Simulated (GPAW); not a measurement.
**Cost against accuracy in the optics of Al2O3 (Corundum)**

Settings are changed, step by step, from a base run on Al2O3 (Corundum).

Calculated with GPAW 26.7.0; DFT, PBE, plane-wave PAW (GPAW data sets), scalar-relativistic, RPA, optical limit.

Report form: the programs' logs are mostly left out.

### 1. Starting point

The structure is trigonal, space group R-3c (No. 167). The conventional cell has a = 4.760 Å, b = 4.760 Å, c = 12.996 Å, α = 90.00°, β = 90.00°, γ = 120.00°. Nearest to Al lie 6 O at 1.85 to 1.97 Å. Nearest to O lie 4 Al at 1.85 to 1.97 Å. Farther neighbours and most contacts between anions are not listed.

### 2. Ground state

First the ground state: is it a metal or has it a gap?

This step: DFT, PBE, plane-wave PAW (GPAW data sets), scalar-relativistic, ground state (GPAW 26.7.0).

File gs.py:

```python
from ase import Atoms
from ase.dft.bandgap import bandgap
from gpaw import GPAW, PW, FermiDirac

atoms = Atoms(['Al', 'Al', 'Al', 'Al', 'O', 'O', 'O', 'O', 'O', 'O'],
              cell=[[2.380250000000, 1.374237978200, 4.331866666700],
                    [-2.380250000000, 1.374237978200, 4.331866666700],
                    [0.000000000000, -2.748475956500, 4.331866666700]],
              scaled_positions=[[0.852160000000, 0.852160000000, 0.852160000000],
                                [0.647840000000, 0.647840000000, 0.647840000000],
                                [0.147840000000, 0.147840000000, 0.147840000000],
                                [0.352160000000, 0.352160000000, 0.352160000000],
                                [0.056680000000, 0.750000000000, 0.443320000000],
                                [0.750000000000, 0.443320000000, 0.056680000000],
                                [0.443320000000, 0.056680000000, 0.750000000000],
                                [0.943320000000, 0.250000000000, 0.556680000000],
                                [0.250000000000, 0.556680000000, 0.943320000000],
                                [0.556680000000, 0.943320000000, 0.250000000000]],
              pbc=[True, True, True])
atoms.calc = GPAW(mode=PW(550), xc='PBE', kpts={'size': (6, 6, 6), 'gamma': True},
                  occupations=FermiDirac(0.05), maxiter=150, txt='gs.txt')
print('energy (eV)', atoms.get_potential_energy())
print('Fermi level (eV)', atoms.calc.get_fermi_level())
print('valence electrons', atoms.calc.get_number_of_electrons())
print('gap (eV)', bandgap(atoms.calc, output=None)[0])
print('direct gap (eV)', bandgap(atoms.calc, direct=True, output=None)[0])
atoms.calc.write('gs.gpw')
```

On the command line:

```sh
> OMP_NUM_THREADS=1 python gs.py
```

The job ended after 61 s (1 thread of Arm Neoverse V2, shared host; peak memory 0.24 GiB).

Numbers from this step:

| Item | Value |
| --- | --- |
| energy | -74.4862 eV |
| Fermi energy | 7.652 eV |
| gap on the k-mesh | 6.210 eV |
| direct gap on the mesh | 6.210 eV |
| electrons | 48 |

There is a gap, 6.21 eV on this mesh (points off the mesh can give less), so no carriers' term is needed.

### 3. Bands for the response

The response needs many more empty bands than the density does.

This step: DFT, PBE, plane-wave PAW (GPAW data sets), scalar-relativistic, bands at fixed density (GPAW 26.7.0).

File nscf.py:

```python
from ase.dft.bandgap import bandgap
from gpaw import GPAW, FermiDirac

calc = GPAW('gs.gpw').fixed_density(kpts={'size': (7, 7, 7), 'gamma': True}, nbands=63, convergence={'bands': 57},
                                    occupations=FermiDirac(0.001), txt='nscf.txt')
print('gap (eV)', bandgap(calc, output=None)[0])
print('direct gap (eV)', bandgap(calc, direct=True, output=None)[0])
print('top band over the Fermi level (eV)', min(calc.get_eigenvalues(kpt=k)[56] for k in range(len(calc.get_ibz_k_points()))) - calc.get_fermi_level())
calc.write('full.gpw', mode='all')
```

On the command line:

```sh
> OMP_NUM_THREADS=1 python nscf.py
```

The job ended after 3.8 min (1 thread; peak memory 0.39 GiB).

### 4. Dielectric function, RPA

Local fields let the induced charge screen the field inside the cell, which as a rule lowers ε, most along directions where the density is uneven.

This step: DFT, PBE, plane-wave PAW (GPAW data sets), scalar-relativistic, RPA, optical limit (GPAW 26.7.0).

File df.py:

```python
from gpaw.response.df import DielectricFunction

df = DielectricFunction('full.gpw', frequencies={'type': 'nonlinear', 'domega0': 0.03, 'omega2': 8},
                        ecut=50,
                        eta=0.12,
                        nbands=57,
                        txt='df.txt')
for direction in ['x', 'z']:
    df.get_dielectric_function(xc='RPA', direction=direction, filename=f'df_{direction}.csv')
```

On the command line:

```sh
> OMP_NUM_THREADS=1 python df.py
```

Wall time 43 s (1 thread); peak memory 0.3 GiB.

Read-outs, printed or worked out from the files:

| Quantity | Value |
| --- | --- |
| electronic dielectric constant ε∞, mean over x, y and z (by symmetry where fewer were run) | 3.055 |

The Im ε has structure finer than the step of the table below, so its rows give means over 0.5 eV, whole bins alone (the curve runs from 0 to 14.0 eV). Peaks (eV: height): E ∥ x 8.64: 1.70, 11.25: 5.10; E ∥ z 7.85: 1.60, 11.10: 4.62.

Sum at mesh points, not converged in k; values under the direct gap are tails of Lorentzian lines. Im ε against photon energy; means over each step:

```csv
photon energy (eV),E ∥ x,E ∥ z
0.5,0.00166,0.00162
1.0,0.00337,0.00329
1.5,0.00518,0.00506
2.0,0.00715,0.00698
2.5,0.00937,0.00915
3.0,0.0119,0.0117
3.5,0.0150,0.0147
4.0,0.0189,0.0185
4.5,0.0242,0.0237
5.0,0.0320,0.0315
5.5,0.0463,0.0464
6.0,0.111,0.122
6.5,0.363,0.354
7.0,0.559,0.664
7.5,0.951,0.750
8.0,0.831,1.02
8.5,1.38,1.17
9.0,1.24,1.36
9.5,2.10,1.74
10.0,2.83,2.93
10.5,3.64,3.87
11.0,4.84,4.49
11.5,4.84,4.27
12.0,4.32,3.43
12.5,4.17,3.11
13.0,3.49,3.31
13.5,2.97,3.23
```

### 5. Scissors of 0.25 eV

A scissors shift moves all empty bands up rigidly, as a cheap stand-in for the quasiparticle correction.

df.py: that of step 4 with these lines changed.

```diff
@@ -6,2 +6,3 @@
                         nbands=57,
+                        eshift=0.25,
                         txt='df.txt')
```

On the command line:

```sh
> OMP_NUM_THREADS=1 python df.py
```

The job ended after 42 s (1 thread; peak memory 0.3 GiB).

This step gave:

```
electronic dielectric constant ε∞, mean over x, y and z (by symmetry where fewer were run) : 3.016
```

The runs together, line E ∥ x. Im ε, E ∥ x against photon energy; read off at these points:

| photon energy (eV) | base run | scissors of 0.25 eV |
| --- | --- | --- |
| 0.00 | 0 | 0 |
| 0.50 | 0.00166 | 0.00155 |
| 1.00 | 0.00337 | 0.00314 |
| 1.50 | 0.00518 | 0.00482 |
| 2.00 | 0.00714 | 0.00664 |
| 2.50 | 0.00935 | 0.00866 |
| 3.00 | 0.0119 | 0.0110 |
| 3.50 | 0.0150 | 0.0137 |
| 4.00 | 0.0189 | 0.0171 |
| 4.50 | 0.0241 | 0.0216 |
| 5.00 | 0.0317 | 0.0277 |
| 5.50 | 0.0454 | 0.0376 |
| 6.00 | 0.0926 | 0.0592 |
| 6.50 | 0.278 | 0.223 |
| 7.00 | 0.487 | 0.693 |
| 7.50 | 0.981 | 0.622 |
| 8.00 | 0.721 | 1.05 |
| 8.50 | 1.43 | 0.948 |
| 8.64 | 1.70 | 1.18 |
| 9.00 | 1.05 | 1.41 |
| 9.50 | 2.13 | 1.70 |
| 10.00 | 2.86 | 2.41 |
| 10.50 | 3.55 | 3.17 |
| 11.00 | 4.81 | 4.43 |
| 11.25 | 5.09 | 4.79 |
| 11.50 | 4.89 | 5.10 |
| 12.00 | 4.22 | 4.46 |
| 12.50 | 4.32 | 4.46 |
| 13.00 | 3.60 | 3.65 |
| 13.50 | 2.97 | 3.11 |

ε∞ goes from 3.06 to 3.02, at about the same cost with the bands' step included (this step alone took 42 s, against 43 s).

### 6. Scissors of 0.5 eV

df.py: that of step 5 with these lines changed.

```diff
@@ -6,3 +6,3 @@
                         nbands=57,
-                        eshift=0.25,
+                        eshift=0.5,
                         txt='df.txt')
```

On the command line:

```sh
> OMP_NUM_THREADS=1 python df.py
```

Elapsed: 42 s, on 1 thread; peak memory 0.31 GiB.

Read-outs, printed or worked out from the files:

| Property | Result |
| --- | --- |
| electronic dielectric constant ε∞, mean over x, y and z (by symmetry where fewer were run) | 2.979 |

The runs together, line E ∥ x. Im ε, E ∥ x against photon energy; read off at these points:

| photon energy (eV) | base run | scissors of 0.5 eV |
| --- | --- | --- |
| 0.00 | 0 | 0 |
| 0.50 | 0.00166 | 0.00145 |
| 1.00 | 0.00337 | 0.00294 |
| 1.50 | 0.00518 | 0.00450 |
| 2.00 | 0.00714 | 0.00618 |
| 2.50 | 0.00935 | 0.00805 |
| 3.00 | 0.0119 | 0.0102 |
| 3.50 | 0.0150 | 0.0126 |
| 4.00 | 0.0189 | 0.0157 |
| 4.50 | 0.0241 | 0.0195 |
| 5.00 | 0.0317 | 0.0246 |
| 5.50 | 0.0454 | 0.0322 |
| 6.00 | 0.0926 | 0.0459 |
| 6.50 | 0.278 | 0.0926 |
| 7.00 | 0.487 | 0.280 |
| 7.50 | 0.981 | 0.487 |
| 8.00 | 0.721 | 0.984 |
| 8.50 | 1.43 | 0.722 |
| 8.64 | 1.70 | 0.741 |
| 9.00 | 1.05 | 1.43 |
| 9.50 | 2.13 | 1.05 |
| 10.00 | 2.86 | 2.12 |
| 10.50 | 3.55 | 2.86 |
| 11.00 | 4.81 | 3.55 |
| 11.25 | 5.09 | 4.44 |
| 11.50 | 4.89 | 4.81 |
| 11.71 | 4.53 | 5.10 |
| 12.00 | 4.22 | 4.88 |
| 12.50 | 4.32 | 4.21 |
| 13.00 | 3.60 | 4.32 |
| 13.50 | 2.97 | 3.60 |

ε∞ goes from 3.06 to 2.98, at about the same cost with the bands' step included (this step alone took 42 s, against 43 s).

### 7. Scissors of 0.75 eV

The gap is opened by hand; the transitions move up and the static response falls.

df.py: that of step 6 with these lines changed.

```diff
@@ -6,3 +6,3 @@
                         nbands=57,
-                        eshift=0.5,
+                        eshift=0.75,
                         txt='df.txt')
```

On the command line:

```sh
> OMP_NUM_THREADS=1 python df.py
```

Elapsed: 43 s, on 1 thread; peak memory 0.3 GiB.

Read-outs, printed or worked out from the files:

| Item | Value |
| --- | --- |
| electronic dielectric constant ε∞, mean over x, y and z (by symmetry where fewer were run) | 2.944 |

The runs together, line E ∥ x. Im ε, E ∥ x against photon energy; read off at these points:

```
photon energy (eV)  base run  scissors of 0.75 eV
              0.00         0                    0
              0.50   0.00166              0.00136
              1.00   0.00337              0.00275
              1.50   0.00518              0.00421
              2.00   0.00714              0.00577
              2.50   0.00935              0.00749
              3.00    0.0119              0.00943
              3.50    0.0150               0.0117
              4.00    0.0189               0.0144
              4.50    0.0241               0.0177
              5.00    0.0317               0.0221
              5.50    0.0454               0.0282
              6.00    0.0926               0.0380
              6.50     0.278               0.0595
              7.00     0.487                0.220
              7.50     0.981                0.697
              8.00     0.721                0.628
              8.50      1.43                 1.06
              8.64      1.70                0.870
              9.00      1.05                0.947
              9.50      2.13                 1.42
             10.00      2.86                 1.70
             10.50      3.55                 2.40
             11.00      4.81                 3.17
             11.25      5.09                 3.55
             11.50      4.89                 4.42
             12.00      4.22                 5.08
             12.50      4.32                 4.46
             13.00      3.60                 4.46
             13.50      2.97                 3.66
```

ε∞ goes from 3.06 to 2.94, at about the same cost with the bands' step included (this step alone took 43 s, against 43 s).

### 8. Scissors of 1 eV

df.py: that of step 7 with these lines changed.

```diff
@@ -6,3 +6,3 @@
                         nbands=57,
-                        eshift=0.75,
+                        eshift=1,
                         txt='df.txt')
```

On the command line:

```sh
> OMP_NUM_THREADS=1 python df.py
```

The job ended after 42 s (1 thread; peak memory 0.31 GiB).

This step gave:

- electronic dielectric constant ε∞, mean over x, y and z (by symmetry where fewer were run): 2.910

The runs together, line E ∥ x. Table of Im ε, E ∥ x by photon energy; read off at these points:

| photon energy (eV) | base run | scissors of 1 eV |
| --- | --- | --- |
| 0.00 | 0 | 0 |
| 0.50 | 0.00166 | 0.00128 |
| 1.00 | 0.00337 | 0.00258 |
| 1.50 | 0.00518 | 0.00395 |
| 2.00 | 0.00714 | 0.00540 |
| 2.50 | 0.00935 | 0.00700 |
| 3.00 | 0.0119 | 0.00878 |
| 3.50 | 0.0150 | 0.0108 |
| 4.00 | 0.0189 | 0.0133 |
| 4.50 | 0.0241 | 0.0162 |
| 5.00 | 0.0317 | 0.0200 |
| 5.50 | 0.0454 | 0.0251 |
| 6.00 | 0.0926 | 0.0327 |
| 6.50 | 0.278 | 0.0463 |
| 7.00 | 0.487 | 0.0933 |
| 7.50 | 0.981 | 0.280 |
| 8.00 | 0.721 | 0.487 |
| 8.50 | 1.43 | 0.986 |
| 8.64 | 1.70 | 1.02 |
| 9.00 | 1.05 | 0.725 |
| 9.50 | 2.13 | 1.43 |
| 10.00 | 2.86 | 1.05 |
| 10.50 | 3.55 | 2.12 |
| 11.00 | 4.81 | 2.86 |
| 11.25 | 5.09 | 3.18 |
| 11.50 | 4.89 | 3.55 |
| 12.00 | 4.22 | 4.81 |
| 12.26 | 4.45 | 5.08 |
| 12.50 | 4.32 | 4.89 |
| 13.00 | 3.60 | 4.21 |
| 13.50 | 2.97 | 4.31 |

ε∞ goes from 3.06 to 2.91, at about the same cost with the bands' step included (this step alone took 42 s, against 43 s).

### 9. Scissors of 1.5 eV

df.py: that of step 8 with these lines changed.

```diff
@@ -6,3 +6,3 @@
                         nbands=57,
-                        eshift=1,
+                        eshift=1.5,
                         txt='df.txt')
```

On the command line:

```sh
> OMP_NUM_THREADS=1 python df.py
```

Elapsed: 42 s, on 1 thread; peak memory 0.31 GiB.

Numbers from this step:

| Item | Value |
| --- | --- |
| electronic dielectric constant ε∞, mean over x, y and z (by symmetry where fewer were run) | 2.845 |

The Im ε, E ∥ x has structure finer than the step of the table below, so its rows give means over 0.5 eV, whole bins alone (the curve runs from 0 to 14.0 eV). Peaks (eV: height): base run 8.64: 1.70, 11.25: 5.10; scissors of 1.5 eV 10.10: 1.68, 12.75: 5.10.

The runs together, line E ∥ x. Table of Im ε, E ∥ x by photon energy; means over each step:

```
photon energy (eV)  base run  scissors of 1.5 eV
               0.5   0.00166             0.00113
               1.0   0.00337             0.00229
               1.5   0.00518             0.00349
               2.0   0.00715             0.00476
               2.5   0.00937             0.00614
               3.0    0.0119             0.00767
               3.5    0.0150             0.00940
               4.0    0.0189              0.0114
               4.5    0.0242              0.0138
               5.0    0.0320              0.0167
               5.5    0.0463              0.0205
               6.0     0.111              0.0256
               6.5     0.363              0.0333
               7.0     0.559              0.0475
               7.5     0.951               0.112
               8.0     0.831               0.364
               8.5      1.38               0.559
               9.0      1.24               0.949
               9.5      2.10               0.831
              10.0      2.83                1.38
              10.5      3.64                1.24
              11.0      4.84                2.10
              11.5      4.84                2.83
              12.0      4.32                3.65
              12.5      4.17                4.84
              13.0      3.49                4.84
              13.5      2.97                4.32
```

ε∞ goes from 3.06 to 2.85, at about the same cost with the bands' step included (this step alone took 42 s, against 43 s).

### 10. Cost and result

Times include the step that made the bands; memory is that of the last step alone.

Times are for 1 thread of Arm Neoverse V2, shared host. The series side by side:

| no. | run | electronic dielectric constant ε∞, mean over x, y and z (by symmetry where fewer were run) | time | memory (GiB) |
| --- | --- | --- | --- | --- |
| 1 | dielectric function, RPA | 3.055 | 4.5 min | 0.3 |
| 2 | scissors of 0.25 eV | 3.016 | 4.5 min | 0.3 |
| 3 | scissors of 0.5 eV | 2.979 | 4.5 min | 0.31 |
| 4 | scissors of 0.75 eV | 2.944 | 4.5 min | 0.3 |
| 5 | scissors of 1 eV | 2.910 | 4.5 min | 0.31 |
| 6 | scissors of 1.5 eV | 2.845 | 4.5 min | 0.31 |

### 11. Results

| Item | Value |
| --- | --- |
| electronic dielectric constant ε∞, mean over x, y and z (by symmetry where fewer were run) (RPA) | 3.06 |

What this shows: ε∞ moves most in “scissors of 1.5 eV” (-7 %), “scissors of 1 eV” (-5 %) and “scissors of 0.75 eV” (-4 %). On the mesh the gap is 6.21 eV and the least direct gap 6.21 eV. Across the runs of step 10 the electronic dielectric constant ε∞, mean over x, y and z (by symmetry where fewer were run) runs from 2.85 (scissors of 1.5 eV) to 3.06 (dielectric function, RPA). Excitons and phonon-assisted transitions are missing; PBE gaps are as a rule too small, which pulls the onset down and ε∞ up. In this version of GPAW the matrix elements of the optical limit are incomplete, which can lower ε − 1 by up to a tenth where first-row anions or d states rule, and shift it by more in d metals. In the base run the sum runs over mesh points 0.23 Å⁻¹ apart with no interpolation, so peaks are partly noise of the mesh and static values carry its error.

[Machine, clock and banner lines and Python warnings are left out of the logs.]

[Logs are printed without paths, hosts, clocks, repeated set-up lines and the standing remarks that a program may print on its own settings, such as how far it seeks lower states.]

[Hosts, paths, dates, database ids (printed as entryN), source tags and the programs' standing remarks are cut or masked in the printed files.]
